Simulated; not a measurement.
# Meshes and cutoff for the phonons of NaCl (Pm-3m), part 2 of 4

Wanted: convergence of the phonons of NaCl (Pm-3m) against cost.

DFT PBEsol, scalar-relativistic, plane waves, PAW; PAW set soft_1.

So far, highest frequency on the path or at a solved wavevector (cm⁻¹): step 3 (the dispersion) 230; step 4 (q mesh 2×2×2) 231. The relaxed cell has a = 3.447 Å (conventional setting).

### Step 5. Another q mesh, k-mesh 9×9×9, q mesh 3×3×3

The q mesh is changed to 3×3×3, to see how far the force constants must reach; the k mesh is 9×9×9, against 8×8×8 in the base run, so that the q mesh divides it.

input.yaml

```yaml
crystal:
  lattice:
    - [3.4472981023, 0.0, 0.0]
    - [0.0, 3.4472981023, 0.0]
    - [0.0, 0.0, 3.4472981023]
  atoms:
    - { symbol: Na, position: [0.0, 0.0, 0.0] }
    - { symbol: Cl, position: [0.5, 0.5, 0.5] }
kpoints:
  mp_grid: { grid: [9, 9, 9] }
hamiltonian:
  xc: pbesol
  pseudopotentials: { kind: paw, paw: { folder: soft_1 }, xc_functional: pbe }
scf:
  occupations: { method: fixed }
output:
  eigenvalues: true
phonons:
  method: dfpt
  qmesh: [3, 3, 3]
  temperatures: { t_max: 1000, t_step: 50 }
  qpath:
    path:
      - [[0.0, 0.0, 0.0], [0.0, 0.5, 0.0], [0.5, 0.5, 0.0], [0.0, 0.0, 0.0], [0.5, 0.5, 0.5], [0.0, 0.5, 0.0]]
      - [[0.5, 0.5, 0.5], [0.5, 0.5, 0.0]]
    npoints: 10
  non_analytic_term:
    high_frequency_dielectric_tensor: [[2.7875, 0.0, 0.0], [0.0, 2.7875, 0.0], [0.0, 0.0, 2.7875]]
    born_effective_charges:
      - { species: Na, tensor: [[1.1779, 0.0, 0.0], [0.0, 1.1779, 0.0], [0.0, 0.0, 1.1779]] }
      - { species: Cl, tensor: [[-1.1779, 0.0, 0.0], [0.0, -1.1779, 0.0], [0.0, 0.0, -1.1779]] }
    source: "zone-centre run at this cell"
```

Command:

```
> dft run input.yaml --threads 4 --pin off --max-ram 10240MiB --backend cpu --events-out ev --progress --plain --runs-dir out
```

Numbers of over 12 decimals in the logs are rounded to 6 here.

What it wrote:

```text
[...]
Crystal: 2 atoms, lattice volume = 40.967 Å³
Basis set: ecut = 420 eV, 799 PW (Γ), exchange–correlation on 48×48×48 points (8 copies of the dense FFT grid, shifted against one another)
Bands: 12, of which v1, the nominal top of the filled ones, is band 8 counted from 1 (7 counted from 0)
Symmetry: 48 space group operations
k-points: 35 of 729
[...]
k-point 34: bands = [... 4 lower, -9.8908, 0.6287, 0.6492, 0.6492, 9.5451, 9.7146, 9.7146, 15.0971]
[...]
ASR residual: 2.774e-4 → 0.000e0 eV/Å²; symmetrization residual: 2.767e-6 eV/Å²
  ASR residual per site (eV/Å²): 1.05e-4 2.77e-4
  Γ frequencies (cm⁻¹): 0.00 0.00 0.00 97.78 97.78 97.78
--- Phonons (arbitrary-q DFPT): 4 irreducible q on the 3×3×3 mesh ---
[...]
interpolated dispersion: 63 rows × 6 modes
[...]
[key lines of the parts left out:]
SCF converged after 8 iterations
Free energy (F): -2540.018206 eV
Fermi energy:    2.633387 eV
```

Wall time 21 s (4 threads of Arm Neoverse V2, shared host); peak memory 0.79 GiB.

Frequencies (cm⁻¹) solved at each irreducible wavevector; negative means imaginary. Frequencies by wavevector, by row:

| q in reciprocal lattice units | star | mode 1 | mode 2 | mode 3 | mode 4 | mode 5 | mode 6 |
| --- | --- | --- | --- | --- | --- | --- | --- |
| 0 0 0 | 1 | 0 | 0 | 0 | 97.8 | 97.8 | 97.8 |
| 0 0 0.3333 | 6 | -22.1 | -22.1 | 77.4 | 77.4 | 160.4 | 228.1 |
| 0 0.3333 0.3333 | 12 | -55.9 | 65.4 | 126.7 | 142.5 | 157.2 | 178.4 |
| 0.3333 0.3333 0.3333 | 8 | 126.4 | 126.4 | 128.9 | 144 | 144 | 158.3 |

### Step 6. Another q mesh, k-mesh 12×12×12, q mesh 6×6×6

The q mesh is changed to 6×6×6, to see how far the force constants must reach; the k mesh is 12×12×12, against 8×8×8 in the base run, so that the q mesh divides it.

input.yaml: that of step 5 with these lines changed.

```diff
@@ -9,3 +9,3 @@
 kpoints:
-  mp_grid: { grid: [9, 9, 9] }
+  mp_grid: { grid: [12, 12, 12] }
 hamiltonian:
@@ -19,3 +19,3 @@
   method: dfpt
-  qmesh: [3, 3, 3]
+  qmesh: [6, 6, 6]
   temperatures: { t_max: 1000, t_step: 50 }
```

What it wrote:

```text
[...]
Crystal: 2 atoms, lattice volume = 40.967 Å³
Basis set: ecut = 420 eV, 799 PW (Γ), exchange–correlation on 48×48×48 points (8 copies of the dense FFT grid, shifted against one another)
Bands: 12, of which v1, the nominal top of the filled ones, is band 8 counted from 1 (7 counted from 0)
Symmetry: 48 space group operations
k-points: 84 of 1728
[...]
k-point 83: bands = [... 4 lower, -9.8604, 0.6222, 0.6222, 0.6222, 9.5761, 9.5761, 9.5761, 14.7057]
[...]
ASR residual: 2.644e-4 → 0.000e0 eV/Å²; symmetrization residual: 2.329e-6 eV/Å²
  ASR residual per site (eV/Å²): 1.03e-4 2.64e-4
  Γ frequencies (cm⁻¹): 0.00 0.00 0.00 97.78 97.78 97.78
--- Phonons (arbitrary-q DFPT): 20 irreducible q on the 6×6×6 mesh ---
[...]
interpolated dispersion: 63 rows × 6 modes
[...]
[key lines of the parts left out:]
SCF converged after 8 iterations
Free energy (F): -2540.018213 eV
Fermi energy:    2.651591 eV
```

It took 6.1 min on 4 threads; peak memory 2 GiB.

### Step 7. The series together

Times are for 4 threads of Arm Neoverse V2, shared host. Results by setting:

| no. | q mesh | k-mesh | lowest frequency on the path (cm⁻¹) | time | memory (GiB) |
| --- | --- | --- | --- | --- | --- |
| 1 | 2×2×2 | 8×8×8 | -73.49 | 9 s | 0.58 |
| 2 | 3×3×3 | 9×9×9 | -72.19 | 21 s | 0.79 |
| 3 | 6×6×6 | 12×12×12 | -73.47 | 6.1 min | 2.0 |

The runs together. Table of phonon density of states by wavenumber; read off at these points; values in 1/cm⁻¹/cell:

| wavenumber (cm⁻¹) | 2×2×2, 8×8×8 | 3×3×3, 9×9×9 | 6×6×6, 12×12×12 |
| --- | --- | --- | --- |
| -72 | 5.2e-4 | 1.7e-4 | 3.5e-4 |
| -62 | 0.00392 | 0.00357 | 0.00324 |
| -58 | 0.0046 | 0.00414 | 0.00367 |
| -48 | 0.00571 | 0.005 | 0.00433 |
| -38 | 0.00649 | 0.00567 | 0.00491 |
| -32 | 0.00713 | 0.00585 | 0.00521 |
| -22 | 0.00768 | 0.00629 | 0.00547 |
| -12 | 0.00647 | 0.00627 | 0.00575 |
| -8 | 0.006 | 0.00648 | 0.00614 |
| 2 | 0.00551 | 0.00596 | 0.00587 |
| 8 | 0.00542 | 0.00576 | 0.00576 |
| 18 | 0.00604 | 0.00624 | 0.00589 |
| 28 | 0.00673 | 0.00748 | 0.00744 |
| 32 | 0.00657 | 0.00674 | 0.00725 |
| 42 | 0.00833 | 0.00723 | 0.00709 |
| 52 | 0.0107 | 0.0092 | 0.00895 |
| 58 | 0.0107 | 0.0119 | 0.0120 |
| 68 | 0.0270 | 0.0274 | 0.0281 |
| 78 | 0.0417 | 0.0380 | 0.0353 |
| 82 | 0.0375 | 0.0428 | 0.0437 |
| 92 | 0.0360 | 0.0363 | 0.0377 |
| 102 | 0.0366 | 0.0404 | 0.0427 |
| 108 | 0.0367 | 0.039 | 0.0386 |
| 118 | 0.0372 | 0.0428 | 0.0406 |
| 128 | 0.0439 | 0.0488 | 0.0432 |
| 132 | 0.0485 | 0.0404 | 0.0441 |
| 142 | 0.0521 | 0.0428 | 0.0540 |
| 152 | 0.0289 | 0.0232 | 0.0274 |
| 158 | 0.0358 | 0.0282 | 0.0361 |
| 162 | 0.0386 | 0.0325 | 0.0435 |
| 168 | 0.0344 | 0.0331 | 0.0375 |
| 172 | 0.0386 | 0.0345 | 0.0407 |
| 182 | 0.0216 | 0.0376 | 0.0253 |
| 192 | 0.0127 | 0.0152 | 0.014 |
| 198 | 0.0115 | 0.0116 | 0.0116 |
| 208 | 0.0114 | 0.0109 | 0.0106 |
| 218 | 0.0113 | 0.0109 | 0.00991 |
| 222 | 0.00965 | 0.00897 | 0.00787 |
| 232 | 1.2e-4 | 0 | 0 |

The runs together, line Cl. The partial phonon density of states, Cl by wavenumber; read off at these points; values in 1/cm⁻¹/cell:

| wavenumber (cm⁻¹) | 2×2×2, 8×8×8 | 3×3×3, 9×9×9 | 6×6×6, 12×12×12 |
| --- | --- | --- | --- |
| -80.0 | 8.6e-6 | 3.3e-6 | 8.2e-6 |
| -70.0 | 0.00191 | 0.00151 | 0.00158 |
| -60.0 | 0.00546 | 0.00504 | 0.00476 |
| -50.0 | 0.00581 | 0.00565 | 0.00479 |
| -40.0 | 0.00668 | 0.00606 | 0.00556 |
| -30.0 | 0.0105 | 0.00770 | 0.00645 |
| -20.0 | 0.00742 | 0.00498 | 0.00544 |
| -10.0 | 0.00327 | 0.00513 | 0.00218 |
| 0.0 | 6.8e-4 | 2.2e-4 | 0.00124 |
| 10.0 | 0.00139 | 0.00297 | 0.00281 |
| 20.0 | 0.00749 | 0.00672 | 0.00626 |
| 30.0 | 0.00429 | 0.00749 | 0.00963 |
| 40.0 | 0.00354 | 0.00416 | 0.00294 |
| 50.0 | 0.00618 | 0.00817 | 0.00491 |
| 56.5 | 0.0169 | 0.0119 | 0.00989 |
| 60.0 | 0.00895 | 0.0157 | 0.0147 |
| 70.0 | 0.00741 | 0.00498 | 0.00359 |
| 80.0 | 0.0105 | 0.0122 | 0.00922 |
| 83.6 | 0.0177 | 0.0142 | 0.0139 |
| 90.0 | 0.0117 | 0.0125 | 0.0152 |
| 100.0 | 0.0123 | 0.0131 | 0.0110 |
| 110.0 | 0.0130 | 0.0125 | 0.0153 |
| 120.0 | 0.0171 | 0.0176 | 0.0152 |
| 130.0 | 0.0124 | 0.0127 | 0.0126 |
| 137.7 | 0.0220 | 0.0158 | 0.0165 |
| 140.0 | 0.0206 | 0.0180 | 0.0211 |
| 141.9 | 0.0185 | 0.0205 | 0.0232 |
| 144.0 | 0.0166 | 0.0220 | 0.0211 |
| 150.0 | 0.0184 | 0.0119 | 0.0153 |
| 160.0 | 0.0253 | 0.0225 | 0.0318 |
| 170.0 | 0.0285 | 0.0249 | 0.0314 |
| 173.1 | 0.0293 | 0.0297 | 0.0317 |
| 180.0 | 0.0176 | 0.0342 | 0.0225 |
| 190.0 | 0.00866 | 0.0142 | 0.0118 |
| 200.0 | 0.00348 | 0.00376 | 0.00435 |
| 210.0 | 0.00346 | 0.00291 | 0.00306 |
| 220.0 | 0.00335 | 0.00286 | 0.00263 |
| 230.0 | 0.00137 | 0.00100 | 9.6e-4 |
| 240.0 | 0 | 0 | 0 |

### Step 8. Another k mesh, k-mesh 2×2×2, q mesh 2×2×2

The k mesh is changed to 2×2×2 on a small fixed q mesh, to find the coarsest that serves.

input.yaml, the sections that differ from step 6:

```yaml
kpoints:
  mp_grid: { grid: [2, 2, 2] }
phonons:
  method: dfpt
  dielectric: true
  rigid_motions: translations
  qmesh: [2, 2, 2]
  temperatures: { t_max: 1000, t_step: 50 }
  qpath:
    path:
      - [[0.0, 0.0, 0.0], [0.0, 0.5, 0.0], [0.5, 0.5, 0.0], [0.0, 0.0, 0.0], [0.5, 0.5, 0.5], [0.0, 0.5, 0.0]]
      - [[0.5, 0.5, 0.5], [0.5, 0.5, 0.0]]
    npoints: 10
# crystal, hamiltonian, scf, output: as in step 6
```

What it wrote:

```text
[...]
Crystal: 2 atoms, lattice volume = 40.967 Å³
Basis set: ecut = 420 eV, 799 PW (Γ), exchange–correlation on 48×48×48 points (8 copies of the dense FFT grid, shifted against one another)
Bands: 12, of which v1, the nominal top of the filled ones, is band 8 counted from 1 (7 counted from 0)
Symmetry: 48 space group operations
k-points: 6 of 8 (irreducible under 8 space group operations)
[...]
SCF iter   1: F=—  HF=-2540.226843 eV  |F-HF|=—  |Δ(HF+E_count)|=         —  Δρ=7.22e-2  dr2=1.58e0  ethr=3.10e-3  ⟨swp⟩=4.5  Hψ=415  notcnv=0  defer=6
[...]
SCF iter   8: F=-2539.445924 eV  HF=-2539.445924 eV  |F-HF|=0.00e0  |Δ(HF+E_count)|=  8.83e-10  Δρ=1.75e-7  dr2=4.52e-12  ethr=1.00e-12  ⟨swp⟩=8.5  Hψ=466  notcnv=0
SCF 1 converged in 8 iterations: F = -2539.445924 eV  dr2 = 4.52e-12
[...]
DFPT response loops at Γ: preconditioner auto → none (the input reference at scf.mixing.eps_inf says where Resta's filter doesn't serve); β = 0.50; Broyden in place of MSR1
── the response to a field inside a basis, on 8×8×8 k-points: an SCF that follows is theirs, and a resumed run solves both again ──
Bands: 9, of which v1, the nominal top of the filled ones, is band 8 counted from 1 (7 counted from 0)
k-points: 20 of 512
[...]
Eigensolver: Dense (20 Hₖ)
SCF iter   1: F=—  HF=-2540.035402 eV  |F-HF|=—  |Δ(HF+E_count)|=         —  Δρ=9.00e-3  dr2=5.81e-2  ethr=1.00e-1
[...]
SCF iter   6: F=-2540.018103 eV  HF=-2540.018103 eV  |F-HF|=3.26e-9  |Δ(HF+E_count)|=   4.34e-7  Δρ=2.79e-6  dr2=2.46e-9  ethr=2.63e-9
SCF 1 converged in 6 iterations: F = -2540.018103 eV  dr2 = 2.46e-9
[...]
WARN: field response: ε∞ stands inside a basis, on 8×8×8 points; the force constants stand on the 2×2×2 k-mesh, whose period is 7.84 times the interband length at k = (0.0000, 0.0000, 0.0000), direct gap 4.360 eV, under 14: take them and everything formed from them as unconverged, and compare with a denser kpoints.mp_grid
[...]
SCF converged after 8 iterations
Free energy (F): -2539.445924 eV
[...]
Internal energy: -2539.445924 eV  (E = F + TS)
E sigma→0 (E₀):  -2539.445924 eV
Fermi energy:    2.959503 eV
[...]
--- Band table (eV; the first three rows and the last of 6) ---
  k-point 0: bands = [... 4 lower, -10.5664, 2.3985, 2.3985, 2.3985, 6.7587, 11.0735, 11.0735, 18.4655]
  k-point 1: bands = [... 4 lower, -10.1417, -0.3494, 2.6642, 2.6642, 9.6540, 11.6149, 13.0433, 14.4887]
  k-point 2: bands = [... 4 lower, -9.8293, 0.4147, 0.4147, 2.9595, 8.1058, 12.5617, 13.9766, 13.9766]
  k-point 5: bands = [... 4 lower, -9.5070, 0.8811, 0.8811, 0.8811, 9.6610, 9.6610, 9.6610, 14.6828]
--- Phonons (Γ-DFPT): 2 representative perturbations + reference, on 6 of 8 k-points (Σ response iterations 6) ---
  k mesh reduced under 8 symmetry operations, with k and −k counted as one. Each operation leaves every solved perturbation unchanged. A smaller set is not considered because the run solves the response to a homogeneous field
  ASR residual: 2.502e-4 → 0.000e0 eV/Å²; symmetrization residual: 2.064e-6 eV/Å²
  ASR residual per site (eV/Å²): 1.44e-4 2.50e-4
  Γ frequencies (cm⁻¹): 0.00 0.00 0.00 74.86 74.86 74.86
  ε∞ (high-frequency dielectric tensor):
        2.787589     0.000000    -0.000000
        0.000000     2.787589     0.000000
       -0.000000     0.000000     2.787589
  ε⁰ (static dielectric tensor: ions relaxed, cell fixed):
       24.129058    -0.000000     0.000000
       -0.000000    24.129058     0.000000
        0.000000     0.000000    24.129058
  ε⁰ − ε∞ (ionic part):
       21.341469    -0.000000     0.000000
       -0.000000    21.341469     0.000000
        0.000000     0.000000    21.341469
  softest optical mode at Γ: 74.86 cm⁻¹; the repairs (sum rule, projections) moved no ω² at Γ by more than (1.44 cm⁻¹)²
  Born effective charges Z* (e; rows j = field, columns β = displacement):
    site 0:
         1.17835   -0.00000    0.00000
         0.00000    1.17835    0.00000
         0.00000    0.00000    1.17835
    site 1:
        -1.17835    0.00000   -0.00000
        -0.00000   -1.17835    0.00000
         0.00000    0.00000   -1.17835
  Z* charge neutrality: 1.063e-3 e pre-enforcement
  solved inside a basis spanned on kpoints, on 8×8×8 k-points, its susceptibility summed on 10×10×10: ε∞ is read to err by 6.3e-3, Z* by 4.6e-2 e (field_mesh: kpoints solves on kpoints); Z* is corrected for what the basis lacks
  optical modes at Γ without the LO–TO term, one row a degenerate level:
      ω (cm⁻¹)  modes    IR ((D/Å)²/amu)
         74.86      3             6.8911
  optical modes at Γ + LO–TO along q̂ = [1.0000, 0.0000, 0.0000]:
      ω (cm⁻¹)  modes    IR ((D/Å)²/amu)
         74.86      2             4.5941
        220.24      1             2.2970
  optical modes at Γ + LO–TO along q̂ = [0.0000, 1.0000, 0.0000]:
      ω (cm⁻¹)  modes    IR ((D/Å)²/amu)
         74.86      2             4.5941
        220.24      1             2.2970
  optical modes at Γ + LO–TO along q̂ = [0.0000, 0.0000, 1.0000]:
      ω (cm⁻¹)  modes    IR ((D/Å)²/amu)
         74.86      2             4.5941
        220.24      1             2.2970
--- Phonons (arbitrary-q DFPT): 4 irreducible q on the 2×2×2 mesh ---
[...]
interpolated dispersion: 63 rows × 6 modes
[...]
```

Elapsed: 5.7 s, on 4 threads; peak memory 0.49 GiB.

The run finished; it serves as a test, and its numbers are not taken as the result.

### Step 9. Another k mesh, k-mesh 4×4×4, q mesh 2×2×2

The k mesh is changed to 4×4×4 on a small fixed q mesh, to find the coarsest that serves.

input.yaml: that of step 8 with these lines changed.

```diff
@@ -9,3 +9,3 @@
 kpoints:
-  mp_grid: { grid: [2, 2, 2] }
+  mp_grid: { grid: [4, 4, 4] }
 hamiltonian:
```

What it wrote:

```text
[...]
Crystal: 2 atoms, lattice volume = 40.967 Å³
Basis set: ecut = 420 eV, 799 PW (Γ), exchange–correlation on 48×48×48 points (8 copies of the dense FFT grid, shifted against one another)
Bands: 12, of which v1, the nominal top of the filled ones, is band 8 counted from 1 (7 counted from 0)
Symmetry: 48 space group operations
k-points: 18 of 64 (irreducible under 8 space group operations, time reversal used)
[...]
SCF iter   1: F=—  HF=-2540.974086 eV  |F-HF|=—  |Δ(HF+E_count)|=         —  Δρ=7.60e-2  dr2=2.00e0  ethr=3.10e-3  ⟨swp⟩=4.4  Hψ=1247  notcnv=0  defer=25
[...]
SCF iter   8: F=-2540.007114 eV  HF=-2540.007114 eV  |F-HF|=4.55e-13  |Δ(HF+E_count)|=   1.89e-9  Δρ=1.73e-7  dr2=5.69e-12  ethr=1.00e-12  ⟨swp⟩=8.7  Hψ=1469  notcnv=0
SCF 1 converged in 8 iterations: F = -2540.007114 eV  dr2 = 5.69e-12
[...]
Bands: 9, of which v1, the nominal top of the filled ones, is band 8 counted from 1 (7 counted from 0)
k-points: 20 of 512
[...]
Eigensolver: Dense (20 Hₖ)
SCF iter   1: F=—  HF=-2540.016911 eV  |F-HF|=—  |Δ(HF+E_count)|=         —  Δρ=3.47e-4  dr2=8.62e-5  ethr=1.00e-1
[...]
SCF iter   4: F=-2540.016886 eV  HF=-2540.016886 eV  |F-HF|=2.26e-8  |Δ(HF+E_count)|=   2.35e-7  Δρ=1.86e-5  dr2=7.15e-8  ethr=3.27e-9
SCF 1 converged in 4 iterations: F = -2540.016886 eV  dr2 = 7.15e-8
[...]
SCF converged after 8 iterations
Free energy (F): -2540.007114 eV
[...]
Internal energy: -2540.007114 eV  (E = F + TS)
E sigma→0 (E₀):  -2540.007114 eV
Fermi energy:    2.663492 eV
[...]
--- Band table (eV; the first three rows and the last of 18) ---
  k-point 0: bands = [... 4 lower, -10.8756, 2.1222, 2.1222, 2.1222, 6.6519, 10.9435, 10.9435, 18.3010]
  k-point 1: bands = [... 4 lower, -10.6780, 0.5620, 2.2464, 2.2464, 8.0351, 11.6239, 11.9903, 15.6131]
  k-point 2: bands = [... 4 lower, -10.4625, -0.5555, 2.3783, 2.3783, 9.5339, 11.4697, 12.8828, 14.3867]
  k-point 17: bands = [... 4 lower, -9.8468, 0.6323, 0.6323, 0.6323, 9.5792, 9.5792, 9.5792, 14.7048]
[...]
ASR residual: 2.470e-4 → 0.000e0 eV/Å²; symmetrization residual: 2.339e-6 eV/Å²
  ASR residual per site (eV/Å²): 7.58e-5 2.47e-4
  Γ frequencies (cm⁻¹): 0.00 0.00 0.00 97.07 97.07 97.07
  ε∞ (high-frequency dielectric tensor):
        2.785674     0.000000     0.000000
        0.000000     2.785674     0.000000
        0.000000     0.000000     2.785674
  ε⁰ (static dielectric tensor: ions relaxed, cell fixed):
       15.465984    -0.000000     0.000000
       -0.000000    15.465984    -0.000000
        0.000000    -0.000000    15.465984
  ε⁰ − ε∞ (ionic part):
       12.680310    -0.000000     0.000000
       -0.000000    12.680310    -0.000000
        0.000000    -0.000000    12.680310
[...]
Born effective charges Z* (e; rows j = field, columns β = displacement):
    site 0:
         1.17784   -0.00000    0.00000
         0.00000    1.17784    0.00000
         0.00000    0.00000    1.17784
    site 1:
        -1.17784    0.00000    0.00000
        -0.00000   -1.17784    0.00000
         0.00000    0.00000   -1.17784
  Z* charge neutrality: 7.916e-4 e pre-enforcement
  solved inside a basis spanned on kpoints, on 8×8×8 k-points: ε∞ is read to err by 9.8e-3, Z* by 9.9e-3 e (field_mesh: kpoints solves on kpoints); Z* is corrected for what the basis lacks
  optical modes at Γ without the LO–TO term, one row a degenerate level:
      ω (cm⁻¹)  modes    IR ((D/Å)²/amu)
         97.07      3             6.8852
  optical modes at Γ + LO–TO along q̂ = [1.0000, 0.0000, 0.0000]:
      ω (cm⁻¹)  modes    IR ((D/Å)²/amu)
         97.07      2             4.5901
        228.73      1             2.2951
  optical modes at Γ + LO–TO along q̂ = [0.0000, 1.0000, 0.0000]:
      ω (cm⁻¹)  modes    IR ((D/Å)²/amu)
         97.07      2             4.5901
        228.73      1             2.2951
  optical modes at Γ + LO–TO along q̂ = [0.0000, 0.0000, 1.0000]:
      ω (cm⁻¹)  modes    IR ((D/Å)²/amu)
         97.07      2             4.5901
        228.73      1             2.2951
--- Phonons (arbitrary-q DFPT): 4 irreducible q on the 2×2×2 mesh ---
[...]
interpolated dispersion: 63 rows × 6 modes
[...]
```

Run time: 5.8 s. Hardware: 4 threads; peak memory 0.47 GiB; 19 s of CPU time.

The run finished; it serves as a test, and its numbers are not taken as the result.

### Step 10. Another k mesh, k-mesh 6×6×6, q mesh 2×2×2

The k mesh is changed to 6×6×6 on a small fixed q mesh, to find the coarsest that serves.

input.yaml: that of step 9 with these lines changed.

```diff
@@ -9,3 +9,3 @@
 kpoints:
-  mp_grid: { grid: [4, 4, 4] }
+  mp_grid: { grid: [6, 6, 6] }
 hamiltonian:
```

What it wrote:

```text
[...]
Crystal: 2 atoms, lattice volume = 40.967 Å³
Basis set: ecut = 420 eV, 799 PW (Γ), exchange–correlation on 48×48×48 points (8 copies of the dense FFT grid, shifted against one another)
Bands: 12, of which v1, the nominal top of the filled ones, is band 8 counted from 1 (7 counted from 0)
Symmetry: 48 space group operations
k-points: 40 of 216 (irreducible under 8 space group operations, time reversal used)
[...]
optical modes at Γ + LO–TO along q̂ = [0.0000, 1.0000, 0.0000]:
      ω (cm⁻¹)  modes    IR ((D/Å)²/amu)
         97.73      2             4.5905
        228.96      1             2.2953
  optical modes at Γ + LO–TO along q̂ = [0.0000, 0.0000, 1.0000]:
      ω (cm⁻¹)  modes    IR ((D/Å)²/amu)
         97.73      2             4.5905
        228.96      1             2.2953
--- Phonons (arbitrary-q DFPT): 4 irreducible q on the 2×2×2 mesh ---
[...]
interpolated dispersion: 63 rows × 6 modes
[...]
[key lines of the parts left out:]
SCF converged after 8 iterations
Free energy (F): -2540.017772 eV
Fermi energy:    2.652333 eV
```

Elapsed: 8.5 s, on 4 threads; peak memory 0.53 GiB; 29 s of CPU time.

The highest optical mode at the zone centre (no LO-TO term) is 97.7 cm⁻¹, -0.0 cm⁻¹ against the base run.

The log warns of the k mesh: “the force constants stand on the 6×6×6 k-mesh, whose period is 13.92 times the interband length at k = (0.0000, 0.0000, 0.0000), direct gap 4.536 eV, under 14: take them and everything formed from them as unconverged”.

(Part 2 of 4 ends here.)

[Logs are printed without paths, hosts, clocks, repeated set-up lines and the standing remarks that a program may print on its own settings, such as how far it seeks lower states.]

[Hosts, paths, dates, database ids (printed as entryN), source tags and the programs' standing remarks are cut or masked in the printed files.]
